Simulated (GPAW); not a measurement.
# Energy-loss spectra of CuI (Marshite) at finite momentum

What would EELS show for CuI (Marshite) at finite q? The cell comes from an older database entry, whose edges can differ from later determinations, mostly by under a per cent.

Calculated with GPAW 26.7.0; DFT, LDA, plane-wave PAW (GPAW data sets), scalar-relativistic, linear-response TDDFT with the ALDA kernel, finite momentum transfer.

The database entry behind the starting cell differs from later determinations by our own check (about 0.15 % long (mineral sample)), so it need not match the best structure at ambient conditions.

## (1) The structure

It takes space group F-43m (No. 216, cubic). Conventional cell: a = 6.063 Å, b = 6.063 Å, c = 6.063 Å, α = 90.00°, β = 90.00°, γ = 90.00°. Nearest to I lie 4 Cu at 2.63 Å. Nearest to Cu lie 4 I at 2.63 Å. Farther neighbours and most contacts between anions are not listed.

## (2) Ground state

First the ground state: is it a metal or has it a gap?

This step: DFT, LDA, plane-wave PAW (GPAW data sets), scalar-relativistic, ground state (GPAW 26.7.0).

gs.py

```python
from ase import Atoms
from ase.dft.bandgap import bandgap
from gpaw import GPAW, PW, FermiDirac

atoms = Atoms(['I', 'Cu'],
              cell=[[0.000000000000, 3.031500000000, 3.031500000000],
                    [3.031500000000, 0.000000000000, 3.031500000000],
                    [3.031500000000, 3.031500000000, 0.000000000000]],
              scaled_positions=[[0.000000000000, 0.000000000000, 0.000000000000],
                                [0.750000000000, 0.750000000000, 0.750000000000]],
              pbc=[True, True, True])
atoms.calc = GPAW(mode=PW(450), xc='LDA', kpts={'size': (6, 6, 6), 'gamma': True},
                  occupations=FermiDirac(0.05), maxiter=150, txt='gs.txt')
print('energy (eV)', atoms.get_potential_energy())
print('Fermi level (eV)', atoms.calc.get_fermi_level())
print('valence electrons', atoms.calc.get_number_of_electrons())
print('gap (eV)', bandgap(atoms.calc, output=None)[0])
print('direct gap (eV)', bandgap(atoms.calc, direct=True, output=None)[0])
atoms.calc.write('gs.gpw')
```

Launch:

```
$ OMP_NUM_THREADS=1 python gs.py
```

Numbers of over 12 decimals in the logs are rounded to 6 here.

What it wrote:

```text
__  _  _
 | _ |_)|_||  |
 |__||  | ||/\| - 26.7.0

Versions:
  Python: 3.12.14
  ASE:    3.29.0
  Numpy:  2.5.5
  Scipy:  1.18.1
  Libxc:  7.0.0

Input parameters:
  mode=PW(ecut=450.000000),
  kpts=MonkhorstPack(size=(6, 6, 6), gamma=True),
  maxiter=150,
  occupations=Occupations(name='fermi-dirac', width=0.05, fixmagmom=False),
  xc=XC(name='LDA')

Diagonalizing LCAO Hamiltonian
Converting LCAO to pw mode

[...]
|          1 |         0.452 |     2.000 |
|          2 |         0.452 |     2.000 |
[...]
|         11 |         8.973 |     0.000 |
|         12 |         8.973 |     0.000 |

Gap: 0.954 eV
Transition (v -> c):
  (s=0, k=0, n=8, [0.00, 0.00, 0.00]) -> (s=0, k=0, n=9, [0.00, 0.00, 0.00])
No difference between direct/indirect transitions

--- standard output ---
energy (eV) -6.772137
Fermi level (eV) 4.597252
valence electrons 18.0
gap (eV) 0.954433
direct gap (eV) 0.954433
[key lines of the parts left out:]
Converged in 9 steps
Free energy:      -6.772138
dipole moment: (-27.689732, -27.689732, -27.689732)  # |e|*Ang
```

Elapsed: 6 s, on 1 thread of Arm Neoverse V1, shared host; peak memory 0.13 GiB.

Read-outs, printed or worked out from the files:

- energy: -6.772 eV
- Fermi energy: 4.597 eV
- gap on the k-mesh: 0.9544 eV
- direct gap on the mesh: 0.9544 eV
- electrons: 18

There is a gap, 0.95 eV on this mesh (points off the mesh can give less).

## (3) Bands for the response

The response needs many more empty bands than the density does.

This step: DFT, LDA, plane-wave PAW (GPAW data sets), scalar-relativistic, bands at fixed density (GPAW 26.7.0).

nscf.py

```python
from ase.dft.bandgap import bandgap
from gpaw import GPAW, FermiDirac

calc = GPAW('gs.gpw').fixed_density(kpts={'size': (16, 16, 16), 'gamma': True}, nbands=43, convergence={'bands': 37},
                                    occupations=FermiDirac(0.001), txt='nscf.txt')
print('gap (eV)', bandgap(calc, output=None)[0])
print('direct gap (eV)', bandgap(calc, direct=True, output=None)[0])
print('top band over the Fermi level (eV)', min(calc.get_eigenvalues(kpt=k)[36] for k in range(len(calc.get_ibz_k_points()))) - calc.get_fermi_level())
calc.write('full.gpw', mode='all')
```

Launch:

```
$ OMP_NUM_THREADS=1 python nscf.py
```

What it wrote:

```text
Diagonalizing LCAO Hamiltonian
Converting LCAO to pw mode
convergence criteria:
- Maximum integral of absolute [eigenst]ate change: 4e-08 eV^2 / valence electron
maximum number of iterations: 150

SCF iterations
|iter     |      energy | eigst |  dens |
|iter:   1||             | +3.55 |       |
|iter:   2||             | +2.15 |       |
|iter:   3||             | +1.30 |       |
[...]
|iter:  17||             | -6.75 |       |
|iter:  18||             | -7.18 |       |
|iter:  19||             | -7.57c|       |
SCF steps: 19
  __  _  _
 | _ |_)|_||  |
 |__||  | ||/\| - 26.7.0

Versions:
  Python: 3.12.14
  ASE:    3.29.0
  Numpy:  2.5.5
  Scipy:  1.18.1
  Libxc:  7.0.0

Input parameters:
  mode=PW(ecut=450.000000),
  convergence={'bands': 37},
  gpts=array([21, 21, 21]),
  kpts=MonkhorstPack(size=(16, 16, 16), gamma=True),
  maxiter=150,
  nbands=43,
  occupations=Occupations(name='fermi-dirac', width=0.001, fixmagmom=False),
  parallel={},
  xc=XC(name='LDA')

--- standard output ---
gap (eV) 0.954433
direct gap (eV) 0.954433
top band over the Fermi level (eV) 29.642743
```

The job ended after 4.2 min (1 thread; peak memory 0.3 GiB).

## (4) Loss with ALDA

ALDA on top of RPA lets exchange and correlation respond too.

This step: DFT, LDA, plane-wave PAW (GPAW data sets), scalar-relativistic, linear-response TDDFT with the ALDA kernel, finite momentum transfer (GPAW 26.7.0).

eels.py

```python
import numpy as np
from gpaw.response.df import DielectricFunction

df = DielectricFunction('full.gpw', frequencies={'type': 'nonlinear', 'domega0': 0.03, 'omega2': 8},
                        ecut=50,
                        eta=0.1,
                        nbands=37,
                        txt='df.txt')
for i, q_c in enumerate([[0.0000000000, 0.2500000000, 0.0000000000], [0.0000000000, 0.5000000000, 0.0000000000]]):
    df.get_eels_spectrum(xc='ALDA', q_c=np.array(q_c), filename=f'eels_{i}.csv')
```

Launch:

```
$ OMP_NUM_THREADS=1 python eels.py
```

What it wrote:

```text
Using integrator: PointIntegrator
NonLinearFrequencyDescriptor(from 0.000 to 49.084 eV, 463 points)
Nonperiodic BCs:  [False False False]
Using integrator: PointIntegrator
NonLinearFrequencyDescriptor(from 0.000 to 49.084 eV, 463 points)
Nonperiodic BCs:  [False False False]

Calculating chi0 body with:
    Ground state adapter containing:
    Number of spins: 1
    Number of kpoints: 4096
    Number of irreducible kpoints: 145
    Number of completely occupied states: 9
    Number of partially occupied states: 9

    Linear response parametrization:
    q_c: [0.0, 0.25, 0.0]
    Number of frequency points: 463
    Planewave cutoff: 50.0
    Number of bands: 37
    Number of planewaves: 46
    Broadening (eta): 0.1

Integrating chi0 body.

Symmetries of q_c:
    Direct symmetries (Uq -> q): 6
    Indirect symmetries (TUq -> q): 0
In total 6 allowed symmetries.

816 groups of equivalent kpoints. 80.078125% reduction.

Integral kind: spectral function
```

The job ended after 80 s (1 thread; peak memory 0.57 GiB).

This step gave:

* centre of weight of the strongest loss peak in the window: 18.18 eV

The momentum lies along (0.58, -0.58, 0.58); shown as far as the bands summed reach, 29 eV; sum at mesh points, not converged in k. The loss function −Im 1/ε(q,E) by energy loss; read off at these points:

```
energy loss (eV)  q = 0.45 Å⁻¹  q = 0.90 Å⁻¹
             0.0             0             0
             1.0       0.00122        8.0e-4
             2.0       0.00452       0.00253
             3.0        0.0267       0.00849
             4.0        0.0729        0.0376
             5.0         0.107        0.0820
             6.0        0.0923        0.0832
             7.0         0.145         0.126
             8.0         0.272         0.200
             9.0         0.356         0.263
            10.0         0.325         0.292
            11.0         0.488         0.363
            12.0         0.671         0.470
            13.0         0.863         0.533
            14.0          1.06         0.681
            15.0          1.17         0.694
            15.5          1.29         0.725
            16.0          1.12         0.593
            17.0          1.24         0.854
            18.0          1.50          1.07
            18.6          1.52          1.12
            19.0          1.49          1.14
            20.0          1.26          1.16
            20.8          1.12          1.19
            21.0          1.11          1.16
            22.0          1.06          1.18
            23.0         0.931          1.11
            24.0         0.805         0.963
            25.0         0.715         0.894
            26.0         0.696         0.842
            27.0         0.595         0.754
            28.0         0.496         0.599
            29.0         0.477         0.551
```

The most distinct maxima of the loss function −Im 1/ε(q,E) (q = 0.45 Å⁻¹) lie at 15.5 and 18.6 eV, the highest at 18.6 eV.

## (5) Loss at finite momentum

The inverse dielectric function at finite momentum is what electrons and inelastic X-rays measure.

This step: DFT, LDA, plane-wave PAW (GPAW data sets), scalar-relativistic, RPA, finite momentum transfer (GPAW 26.7.0).

eels.py

```python
import numpy as np
from gpaw.response.df import DielectricFunction

df = DielectricFunction('full.gpw', frequencies={'type': 'nonlinear', 'domega0': 0.03, 'omega2': 8},
                        ecut=50,
                        eta=0.1,
                        nbands=37,
                        txt='df.txt')
for i, q_c in enumerate([[0.0000000000, 0.0625000000, 0.0000000000], [0.0000000000, 0.1875000000, 0.0000000000], [0.0000000000, 0.3125000000, 0.0000000000], [0.0000000000, 0.5000000000, 0.0000000000], [0.0000000000, 0.7500000000, 0.0000000000], [0.0000000000, 1.0000000000, 0.0000000000]]):
    df.get_eels_spectrum(xc='RPA', q_c=np.array(q_c), filename=f'eels_{i}.csv')
```

Launch:

```
$ OMP_NUM_THREADS=1 python eels.py
```

What it wrote:

```text
Using integrator: PointIntegrator
NonLinearFrequencyDescriptor(from 0.000 to 49.084 eV, 463 points)
Nonperiodic BCs:  [False False False]
Using integrator: PointIntegrator
NonLinearFrequencyDescriptor(from 0.000 to 49.084 eV, 463 points)
Nonperiodic BCs:  [False False False]

Calculating chi0 body with:
    Ground state adapter containing:
    Number of spins: 1
    Number of kpoints: 4096
    Number of irreducible kpoints: 145
    Number of completely occupied states: 9
    Number of partially occupied states: 9

    Linear response parametrization:
    q_c: [0.0, 0.0625, 0.0]
    Number of frequency points: 463
    Planewave cutoff: 50.0
    Number of bands: 37
    Number of planewaves: 55
    Broadening (eta): 0.1

Integrating chi0 body.

Symmetries of q_c:
    Direct symmetries (Uq -> q): 6
    Indirect symmetries (TUq -> q): 0
In total 6 allowed symmetries.

816 groups of equivalent kpoints. 80.078125% reduction.

Integral kind: spectral function
```

Run time: 3.9 min. Hardware: 1 thread; peak memory 0.3 GiB.

The loss function −Im 1/ε(q,E) has structure finer than the step of the table below, so its rows give means over 2 eV, whole bins alone (the curve runs from 0 to 29.5 eV). Peaks (eV: height): q = 0.11 Å⁻¹ 16.1: 1.49, 18.6: 1.62; q = 0.34 Å⁻¹ 18.7: 1.50; q = 0.56 Å⁻¹ 15.5: 1.12, 19.1: 1.39; q = 0.90 Å⁻¹ 13.6: 0.696, 22.0: 1.09; q = 1.35 Å⁻¹ 26.9: 0.889.

The momentum lies along (0.58, -0.58, 0.58); shown as far as the bands summed reach, 29 eV; sum at mesh points, not converged in k. Table of loss function −Im 1/ε(q,E) by energy loss; means over each step:

| energy loss (eV) | q = 0.11 Å⁻¹ | q = 0.34 Å⁻¹ | q = 0.56 Å⁻¹ | q = 0.90 Å⁻¹ | q = 1.35 Å⁻¹ |
| --- | --- | --- | --- | --- | --- |
| 2 | 0.0296 | 0.0150 | 0.00505 | 0.00313 | 0.00429 |
| 4 | 0.0939 | 0.0815 | 0.0577 | 0.0367 | 0.0398 |
| 6 | 0.125 | 0.115 | 0.0996 | 0.0809 | 0.0708 |
| 8 | 0.263 | 0.247 | 0.216 | 0.166 | 0.139 |
| 10 | 0.363 | 0.355 | 0.327 | 0.264 | 0.205 |
| 12 | 0.773 | 0.690 | 0.575 | 0.409 | 0.240 |
| 14 | 1.19 | 1.12 | 0.962 | 0.637 | 0.321 |
| 16 | 1.40 | 1.25 | 1.01 | 0.636 | 0.311 |
| 18 | 1.40 | 1.37 | 1.28 | 0.968 | 0.491 |
| 20 | 1.17 | 1.20 | 1.23 | 1.06 | 0.625 |
| 22 | 0.924 | 0.970 | 1.02 | 1.05 | 0.736 |
| 24 | 0.746 | 0.768 | 0.810 | 0.926 | 0.795 |
| 26 | 0.637 | 0.647 | 0.694 | 0.816 | 0.839 |
| 28 | 0.510 | 0.512 | 0.541 | 0.642 | 0.803 |

## (6) Summary of results

* centre of weight of the strongest loss peak in the window (loss with ALDA, q = 0.45 per Å): 18.2 eV

In words: At q = 0.45 Å⁻¹ the loss function has distinct maxima near 14.7 eV, 15.5 eV, 16.3 eV and 18.6 eV. Heights and fine structure depend on the k-mesh and the broadening typed. Spin-orbit coupling is left out although heavy atoms are present. The window ends at 29 eV, and stronger loss can lie above it. Excitons are missing, and the LDA gap sets the onset of loss too low as a rule.

[Machine, clock and banner lines and Python warnings are left out of the logs.]

[Logs are printed without paths, hosts, clocks, repeated set-up lines and the standing remarks that a program may print on its own settings, such as how far it seeks lower states.]

[Hosts, paths, dates, database ids (printed as entryN), source tags and the programs' standing remarks are cut or masked in the printed files.]
